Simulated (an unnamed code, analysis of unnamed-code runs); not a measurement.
# Moving an added hole between Mn sites in MnI2O6 (P2_1), part 2 of 3

Question: does an added hole stay on the Mn atom where it is started in MnI2O6 (P2_1), and if so, how high is the barrier for a hop to another Mn site nearby? Model: a cell of 72 host atoms.

unnamed code; plane-wave PAW DFT, PBEsol+U; relaxation of all atoms of a supercell at fixed charge in a uniform background; PAW set soft_1.

So far. Step 2 (The cell without the carrier): The largest displacement from an ideal site is 0.017 Å.

## (3) The hole on the first site

The nearest neighbour or neighbours of the site start displaced and the site's starting moment is changed by the carrier's spin, since a carrier doesn't trap itself in the undistorted lattice.

A.relax/input.yaml reads:

```yaml
crystal:
  lattice:
    - [-5.67030864, 5.00215464, 9.64762703]
    - [5.55414344, -5.00215461, 9.63149648]
    - [5.67030861, 5.00215458, -9.64762701]
  atoms:
    - { symbol: Mn, position: [0.21476, 0.488064, 0.458058], spin: 5.0 }
    - { symbol: Mn, position: [0.214771, 0.988035, 0.958043], spin: 5.0 }
    - { symbol: Mn, position: [0.714551, 0.488031, 0.957869], spin: 5.0 }
    - { symbol: Mn, position: [0.714508, 0.987978, 0.4578], spin: 5.0 }
    - { symbol: Mn, position: [0.219591, 0.011107, 0.476129], spin: -5.0 }
    - { symbol: Mn, position: [0.219613, 0.511132, 0.976096], spin: -5.0 }
    - { symbol: Mn, position: [0.719607, 0.011183, 0.976049], spin: -5.0 }
    - { symbol: Mn, position: [0.719722, 0.511257, 0.476163], spin: -4.0 }
    - { symbol: I, position: [0.340842, 0.333642, 0.243644] }
    - { symbol: I, position: [0.340747, 0.833623, 0.743508] }
    - { symbol: I, position: [0.840667, 0.333559, 0.743518] }
    - { symbol: I, position: [0.840631, 0.833563, 0.243458] }
    - { symbol: I, position: [0.159541, 0.165581, 0.756597] }
    - { symbol: I, position: [0.159559, 0.665531, 0.25652] }
    - { symbol: I, position: [0.659778, 0.16567, 0.256688] }
    - { symbol: I, position: [0.65978, 0.665621, 0.756662] }
    - { symbol: I, position: [0.081845, 0.33446, 0.515901] }
    - { symbol: I, position: [0.081843, 0.83452, 0.015981] }
    - { symbol: I, position: [0.581823, 0.334543, 0.015939] }
    - { symbol: I, position: [0.581753, 0.834513, 0.515883] }
    - { symbol: I, position: [0.431033, 0.164684, 0.49676] }
    - { symbol: I, position: [0.430993, 0.66463, -0.003323] }
    - { symbol: I, position: [0.931249, 0.164666, -0.003141] }
    - { symbol: I, position: [0.931215, 0.664741, 0.496833] }
    - { symbol: O, position: [0.231624, 0.352216, 0.523964] }
    - { symbol: O, position: [0.231607, 0.852238, 0.024001] }
    - { symbol: O, position: [0.731466, 0.352173, 0.023765] }
    - { symbol: O, position: [0.731443, 0.852209, 0.523807] }
    - { symbol: O, position: [0.421317, 0.146976, 0.628792] }
    - { symbol: O, position: [0.421358, 0.646911, 0.128757] }
    - { symbol: O, position: [0.921441, 0.146985, 0.128842] }
    - { symbol: O, position: [0.91206, 0.640838, 0.621845] }
    - { symbol: O, position: [0.194271, 0.136944, 0.908295] }
    - { symbol: O, position: [0.194295, 0.636812, 0.408155] }
    - { symbol: O, position: [0.694583, 0.136961, 0.408379] }
    - { symbol: O, position: [0.6946, 0.636904, 0.908353] }
    - { symbol: O, position: [0.021011, 0.362307, 0.806963] }
    - { symbol: O, position: [0.021032, 0.86223, 0.306955] }
    - { symbol: O, position: [0.530672, 0.368938, 0.31486] }
    - { symbol: O, position: [0.521159, 0.862298, 0.807039] }
    - { symbol: O, position: [0.404554, 0.449048, 0.469097] }
    - { symbol: O, position: [0.404451, 0.949137, 0.96895] }
    - { symbol: O, position: [0.904426, 0.448921, 0.969] }
    - { symbol: O, position: [0.90433, 0.948936, 0.468903] }
    - { symbol: O, position: [0.269581, 0.050148, 0.704915] }
    - { symbol: O, position: [0.26962, 0.550116, 0.204857] }
    - { symbol: O, position: [0.76982, 0.050261, 0.204988] }
    - { symbol: O, position: [0.767587, 0.548228, 0.694495] }
    - { symbol: O, position: [0.174569, 0.475402, 0.749912] }
    - { symbol: O, position: [0.174553, 0.975473, 0.249978] }
    - { symbol: O, position: [0.676949, 0.477378, 0.260437] }
    - { symbol: O, position: [0.674556, 0.975471, 0.749909] }
    - { symbol: O, position: [0.024297, 0.023693, 0.948689] }
    - { symbol: O, position: [0.024235, 0.523765, 0.448611] }
    - { symbol: O, position: [0.524146, 0.023748, 0.448635] }
    - { symbol: O, position: [0.524092, 0.523691, 0.948522] }
    - { symbol: O, position: [0.119738, 0.187881, 0.534626] }
    - { symbol: O, position: [0.11983, 0.687959, 0.034772] }
    - { symbol: O, position: [0.619777, 0.187955, 0.034671] }
    - { symbol: O, position: [0.624295, 0.679823, 0.532151] }
    - { symbol: O, position: [0.096593, 0.311223, 0.181407] }
    - { symbol: O, position: [0.096564, 0.811309, 0.681373] }
    - { symbol: O, position: [0.596295, 0.311311, 0.68121] }
    - { symbol: O, position: [0.596261, 0.811255, 0.18116] }
    - { symbol: O, position: [0.357525, 0.172128, 0.228629] }
    - { symbol: O, position: [0.357451, 0.672163, 0.728619] }
    - { symbol: O, position: [0.857333, 0.172046, 0.728482] }
    - { symbol: O, position: [0.857255, 0.672075, 0.228471] }
    - { symbol: O, position: [0.306081, 0.327047, 0.934759] }
    - { symbol: O, position: [0.306087, 0.827029, 0.434739] }
    - { symbol: O, position: [0.802487, 0.335815, 0.436666] }
    - { symbol: O, position: [0.80626, 0.827145, 0.934842] }
total_charge: 1
basis:
  ecutwfc: 420
  xc_grid: 2
hamiltonian:
  xc: pbesol
  hubbard:
    sites: [{ species: Mn, l: d, u_eff: 4.0 }]
    projectors: ortho-atomic
  pseudopotentials: { kind: paw, paw: { folder: soft_1 }, xc_functional: pbe }
kpoints:
  mp_grid: { grid: [1, 1, 1] }
magnetization:
  spin_polarized: true
  initial_magnetization: 1
  spin_locking: { lock_magnetization: hard }
scf:
  occupations: { method: fermi_dirac, width: 0.01 }
  max_iter: 120
  lower_state_search: "off"
output:
  forces: true
relax:
  f_tol: 0.015
  max_steps: 70
  escape_saddle: false
checkpoint:
  write: "../A.relax.run"
  compress: false
  write_wavefunctions: true
  write_every: 100000
```

Launch:

```sh
$ dft run input.yaml --threads 8 --pin off --max-ram 17899MiB --backend cpu --events-out ev --progress --plain --runs-dir out
```

Numbers of over 12 decimals in the logs are rounded to 6 here.

Output:

```text
[...]
Crystal: 72 atoms, lattice volume = 1082.445 Å³
Basis set: ecut = 420 eV, 21197 PW (Γ), exchange–correlation on 180×180×180 points (8 copies of the dense FFT grid, shifted against one another)
Bands: 412, of which v1, the nominal top of the filled ones, is band 340 counted from 1 (339 counted from 0)
Symmetry: 1 space group operations
[...]
k-points: 1
[...]
Starting moments: Σ|m| = 39 μB on 8 of 72 sites
[...]
SCF iter   1: F=—  HF=-176868.571158 eV  |F-HF|=—  |Δ(HF+E_count)|=         —  Δρ=2.21e-1 (↑2.18e-1 ↓2.21e-1)  dr2=2.01e3  dr2_m=1.51e2  M=1.000 μB ∫|m|=13.137 μB  β_m=0.30  ethr=3.10e-3  ⟨swp⟩=7.0  Hψ=3274  notcnv=0  defer=23
[...]
SCF iter  18: F=-176712.927522 eV  HF=-176712.927524 eV  |F-HF|=1.92e-6  |Δ(HF+E_count)|=   6.39e-7  Δρ=1.05e-5 (↑6.02e-6 ↓1.05e-5)  dr2=2.47e-6  dr2_m=1.63e-7  M=1.000 μB ∫|m|=39.158 μB  ethr=8.28e-10  ⟨swp⟩=3.5  Hψ=2191  notcnv=0
SCF 1 converged in 18 iterations: F = -176712.927522 eV  dr2 = 2.47e-6
[...]
relax step   1: F+E_penalty+E_count = -176712.92752187 eV  Δ(F+E_penalty+E_count) = +0.000e0 eV  max|allowed force component| = 1.222e0 eV/Å  Δτ_max = 0.0000 Å  (18 SCF iters, dr2 threshold 5.63e-6 eV, accepted)
[...]
relax step   2: F+E_penalty+E_count = -176713.16249195 eV  Δ(F+E_penalty+E_count) = -2.350e-1 eV  max|allowed force component| = 5.367e-1 eV/Å  Δτ_max = 0.1502 Å  (8 SCF iters, dr2 threshold 9.33e-5 eV, accepted)
relax step   3: F+E_penalty+E_count = -176713.25664843 eV  Δ(F+E_penalty+E_count) = -9.416e-2 eV  max|allowed force component| = 3.750e-1 eV/Å  Δτ_max = 0.0460 Å  (7 SCF iters, dr2 threshold 1.80e-5 eV, accepted)
relax step   4: F+E_penalty+E_count = -176713.31796554 eV  Δ(F+E_penalty+E_count) = -6.132e-2 eV  max|allowed force component| = 1.509e-1 eV/Å  Δτ_max = 0.0866 Å  (7 SCF iters, dr2 threshold 2.71e-5 eV, accepted)
relax step   5: F+E_penalty+E_count = -176713.32917672 eV  Δ(F+E_penalty+E_count) = -1.121e-2 eV  max|allowed force component| = 1.067e-1 eV/Å  Δτ_max = 0.0179 Å  (7 SCF iters, dr2 threshold 3.68e-6 eV, accepted)
relax step   6: F+E_penalty+E_count = -176713.33398002 eV  Δ(F+E_penalty+E_count) = -4.803e-3 eV  max|allowed force component| = 7.818e-2 eV/Å  Δτ_max = 0.0175 Å  (8 SCF iters, dr2 threshold 1.84e-6 eV, accepted)
relax step   7: F+E_penalty+E_count = -176713.33508286 eV  Δ(F+E_penalty+E_count) = -1.103e-3 eV  max|allowed force component| = 5.065e-2 eV/Å  Δτ_max = 0.0074 Å  (6 SCF iters, dr2 threshold 3.06e-6 eV, accepted)
relax step   8: F+E_penalty+E_count = -176713.33563546 eV  Δ(F+E_penalty+E_count) = -5.526e-4 eV  max|allowed force component| = 1.400e-2 eV/Å  Δτ_max = 0.0062 Å  (6 SCF iters, dr2 threshold 1.08e-6 eV, accepted)
iter 1 solved again at ethr=1.37e-10 eV; its pass at ethr=3.10e-3 eV (dr2=9.33e-7 eV) is discarded
[...]
SCF iter   3: F=-176713.335636 eV  HF=-176713.335636 eV  |F-HF|=3.08e-8  |Δ(HF+E_count)|=   1.01e-7  Δρ=2.97e-6 (↑1.25e-6 ↓2.97e-6)  dr2=8.69e-8  dr2_m=2.47e-8  M=1.000 μB ∫|m|=38.977 μB  ethr=1.47e-11  ⟨swp⟩=3.0  Hψ=2165  notcnv=0
SCF 9 converged in 3 iterations: F = -176713.335636 eV  dr2 = 8.69e-8
relax step   9: F+E_penalty+E_count = -176713.33563605 eV  Δ(F+E_penalty+E_count) = -5.891e-7 eV  max|allowed force component| = 1.401e-2 eV/Å  Δτ_max = 0.0000 Å  (3 SCF iters, accepted)
NSCF: frozen V_eff on 1 k-points
[...]
SCF converged after 3 iterations
Magnetization: 1.0000 μB (340.0000 up, 339.0000 down)
Absolute magnetization: 39.0036 μB (∫|ρ↑−ρ↓|, with the PAW one-centre terms)
[...]
Per-site moments (μB) at R_I (Å): [(4.186905, 0.882275), (4.185646, 0.881302), (4.180985, 0.880245), [... 69 left out ...]
Free energy (F): -176713.335636 eV
[...]
Internal energy: -176713.335636 eV  (E = F + TS)
E sigma→0 (E₀):  -176713.335636 eV
Fermi energy:    7.326248 (↑ 8.235725, ↓ 7.316573) eV
[...]
--- Forces (eV/Å), atoms counted from 1 ---
  atom   1  Mn    -0.00202328     0.00061813     0.00233283
  atom   2  Mn     0.00276289    -0.00021565    -0.00168053
  [... 3 atoms left out ...]
  atom   6  Mn     0.00090624    -0.00042467    -0.00036891
  [... 1 atom left out ...]
  atom   8  Mn     0.00765272    -0.00173330    -0.00658133
  atom   9  I     -0.00398924     0.00629967     0.00483470
  [... 10 atoms left out ...]
  atom  20  I     -0.00125784     0.00551642    -0.01170644
  [... 9 atoms left out ...]
  atom  30  O     -0.00017086    -0.00114100    -0.00000887
  [... 8 atoms left out ...]
  atom  39  O      0.00106178     0.00400519    -0.00216365
  [... 6 atoms left out ...]
  atom  46  O     -0.00131023     0.00063622     0.00049610
  [... 4 atoms left out ...]
  atom  51  O     -0.00246115     0.00069964     0.00060428
  [... 8 atoms left out ...]
  atom  60  O      0.00012169    -0.00265773     0.01072861
  [... 8 atoms left out ...]
  atom  69  O      0.00129996     0.00112665     0.00127871
  [... 3 atoms left out ...]
  max |Σ_I F_I| component: 7.85e-5 eV/Å
--- Band table (eV) ---
[...]
Occupation matrices written to <dir>
--- Relaxed structure (9 steps of the walk, 9 accepted, 0 SCFs on fresh bases) ---
  F+E_penalty+E_count = -176713.33563605 eV   max|allowed force component| = 1.401e-2 eV/Å
  atoms:
    - { symbol: Mn, position: [0.212886, 0.488653, 0.458640] }
    - { symbol: Mn, position: [0.213938, 0.988845, 0.959242] }
    [... 3 atoms left out ...]
    - { symbol: Mn, position: [0.223423, 0.512214, 0.979849] }
    [... 1 atom left out ...]
    - { symbol: Mn, position: [0.707662, 0.507715, 0.464713] }
    - { symbol: I, position: [0.340632, 0.339116, 0.245820] }
    [... 10 atoms left out ...]
    - { symbol: I, position: [0.584018, 0.824282, 0.505433] }
    [... 9 atoms left out ...]
    - { symbol: O, position: [0.424641, 0.650381, 0.133398] }
    [... 8 atoms left out ...]
    - { symbol: O, position: [0.524397, 0.374233, 0.311638] }
    [... 6 atoms left out ...]
    - { symbol: O, position: [0.272512, 0.549453, 0.208382] }
    [... 4 atoms left out ...]
    - { symbol: O, position: [0.662986, 0.474904, 0.239485] }
    [... 8 atoms left out ...]
    - { symbol: O, position: [0.621640, 0.671663, 0.519804] }
    [... 8 atoms left out ...]
    - { symbol: O, position: [0.308401, 0.327061, 0.938562] }
    [... 3 atoms left out ...]
```

Run time: 1.9 min. Hardware: 8 threads of Arm Neoverse V2, shared host; peak memory 3 GiB; 15 min of CPU time.

Step by step:

| step | energy less that of the first step (eV) | largest force component (eV/Å) |
| --- | --- | --- |
| 1 | 0.0000 | 1.2221 |
| 2 | -0.2350 | 0.5367 |
| 3 | -0.3291 | 0.3750 |
| 4 | -0.3904 | 0.1509 |
| 5 | -0.4017 | 0.1067 |
| 6 | -0.4065 | 0.0782 |
| 7 | -0.4076 | 0.0506 |
| 8 | -0.4081 | 0.0140 |
| 9 | -0.4081 | 0.0140 |

The atoms that moved most (Å):

| atom | dx | dy | dz | length |
| --- | --- | --- | --- | --- |
| O62 | 0.007 | -0.012 | -0.223 | 0.224 |
| O32 | -0.123 | -0.086 | -0.123 | 0.194 |
| O51 | -0.053 | -0.162 | 0.044 | 0.176 |
| O47 | 0.126 | -0.029 | 0.113 | 0.172 |
| O52 | -0.158 | 0.035 | -0.046 | 0.169 |
| O71 | 0.061 | -0.131 | 0.037 | 0.149 |
| I20 | -0.129 | 0.010 | 0.024 | 0.132 |
| I24 | -0.065 | -0.070 | -0.088 | 0.130 |

The moves above count from the input, in which the site's nearest neighbours were already displaced; the distances below compare with the cell without the carrier.

Distances from Mn8 without and with the hole:

| atom | without (Å) | with (Å) |
| --- | --- | --- |
| O39 | 2.14 | 1.96 |
| O32 | 2.14 | 1.96 |
| O71 | 2.16 | 1.96 |
| O60 | 2.18 | 1.98 |
| O48 | 2.18 | 2.21 |
| O51 | 2.20 | 2.21 |

The largest changes of the moments are 0.75 μB on Mn8, 0.05 μB on O71 and 0.04 μB on O32. The largest part sits on the chosen site.

## (4) The hole on the second site

The same start is made on the second site, to get the end of the hop.

B.relax/input.yaml reads:

```yaml
crystal:
  lattice:
    - [-5.67030864, 5.00215464, 9.64762703]
    - [5.55414344, -5.00215461, 9.63149648]
    - [5.67030861, 5.00215458, -9.64762701]
  atoms:
    - { symbol: Mn, position: [0.21476, 0.488064, 0.458058], spin: 5.0 }
    - { symbol: Mn, position: [0.214771, 0.988035, 0.958043], spin: 5.0 }
[... 27 atom lines left out ...]
    - { symbol: O, position: [0.411953, 0.640688, 0.121743] }
[... 8 atom lines left out ...]
    - { symbol: O, position: [0.521223, 0.362338, 0.307113] }
[... 6 atom lines left out ...]
    - { symbol: O, position: [0.26733, 0.548089, 0.194324] }
[... 4 atom lines left out ...]
    - { symbol: O, position: [0.674711, 0.475492, 0.249994] }
[... 8 atom lines left out ...]
    - { symbol: O, position: [0.619722, 0.687927, 0.534632] }
[... 8 atom lines left out ...]
    - { symbol: O, position: [0.302293, 0.335611, 0.936515] }
[... 2 atom lines left out ...]
    - { symbol: O, position: [0.80626, 0.827145, 0.934842] }
total_charge: 1
basis:
  ecutwfc: 420
  xc_grid: 2
hamiltonian:
  xc: pbesol
  hubbard:
    sites: [{ species: Mn, l: d, u_eff: 4.0 }]
    projectors: ortho-atomic
  pseudopotentials: { kind: paw, paw: { folder: soft_1 }, xc_functional: pbe }
kpoints:
  mp_grid: { grid: [1, 1, 1] }
magnetization:
  spin_polarized: true
  initial_magnetization: 1
  spin_locking: { lock_magnetization: hard }
scf:
  occupations: { method: fermi_dirac, width: 0.01 }
  max_iter: 120
  lower_state_search: "off"
output:
  forces: true
relax:
  f_tol: 0.015
  max_steps: 70
  escape_saddle: false
checkpoint:
  write: "../B.relax.run"
  compress: false
  write_wavefunctions: true
  write_every: 100000
```

Output:

```text
[...]
Crystal: 72 atoms, lattice volume = 1082.445 Å³
Basis set: ecut = 420 eV, 21197 PW (Γ), exchange–correlation on 180×180×180 points (8 copies of the dense FFT grid, shifted against one another)
Bands: 412, of which v1, the nominal top of the filled ones, is band 340 counted from 1 (339 counted from 0)
Symmetry: 1 space group operations
[...]
k-points: 1
[...]
Starting moments: Σ|m| = 39 μB on 8 of 72 sites
[...]
SCF iter   1: F=—  HF=-176868.572131 eV  |F-HF|=—  |Δ(HF+E_count)|=         —  Δρ=2.21e-1 (↑2.18e-1 ↓2.21e-1)  dr2=2.01e3  dr2_m=1.51e2  M=1.000 μB ∫|m|=13.136 μB  β_m=0.30  ethr=3.10e-3  ⟨swp⟩=7.0  Hψ=3275  notcnv=0  defer=29
[...]
F+E_penalty+E_count = -176713.33563466 eV   max|allowed force component| = 1.411e-2 eV/Å
  atoms:
    - { symbol: Mn, position: [0.215004, 0.487836, 0.457985] }
    - { symbol: Mn, position: [0.217712, 0.990423, 0.958629] }
[...]
- { symbol: Mn, position: [0.207661, 0.507711, 0.964711] }
    [... 1 atom left out ...]
    - { symbol: Mn, position: [0.723422, 0.512215, 0.479847] }
    - { symbol: I, position: [0.343366, 0.336251, 0.246489] }
[...]
- { symbol: I, position: [0.584763, 0.836077, 0.522445] }
[...]
- { symbol: O, position: [0.397057, 0.623430, 0.102182] }
[...]
- { symbol: O, position: [0.522443, 0.364951, 0.307478] }
[...]
- { symbol: O, position: [0.268637, 0.551543, 0.203456] }
    [... 4 atoms left out ...]
    - { symbol: O, position: [0.679518, 0.477263, 0.254298] }
    [... 8 atoms left out ...]
    - { symbol: O, position: [0.623320, 0.689006, 0.540115] }
    [... 8 atoms left out ...]
    - { symbol: O, position: [0.291335, 0.343172, 0.928991] }
    [... 3 atoms left out ...]
[key lines of the parts left out:]
SCF converged after 3 iterations
Magnetization: 1.0000 μB (340.0000 up, 339.0000 down)
Free energy (F): -176713.335635 eV
Fermi energy:    7.326197 (↑ 8.235724, ↓ 7.316538) eV
```

It took 1.9 min on 8 threads; peak memory 3 GiB.

Distances from Mn6 without and with the hole:

| atom | without (Å) | with (Å) |
| --- | --- | --- |
| O37 | 2.14 | 1.96 |
| O30 | 2.14 | 1.96 |
| O69 | 2.16 | 1.96 |
| O58 | 2.18 | 1.98 |
| O46 | 2.18 | 2.21 |
| O49 | 2.20 | 2.21 |

The largest changes of the moments are 0.75 μB on Mn6, 0.05 μB on O69 and 0.04 μB on O30. The largest part sits on the chosen site.

[end of part 2 of 3]

[Logs are printed without paths, hosts, clocks, repeated set-up lines and the standing remarks that a program may print on its own settings, such as how far it seeks lower states.]

[Hosts, paths, dates, database ids (printed as entryN), source tags and the programs' standing remarks are cut or masked in the printed files.]
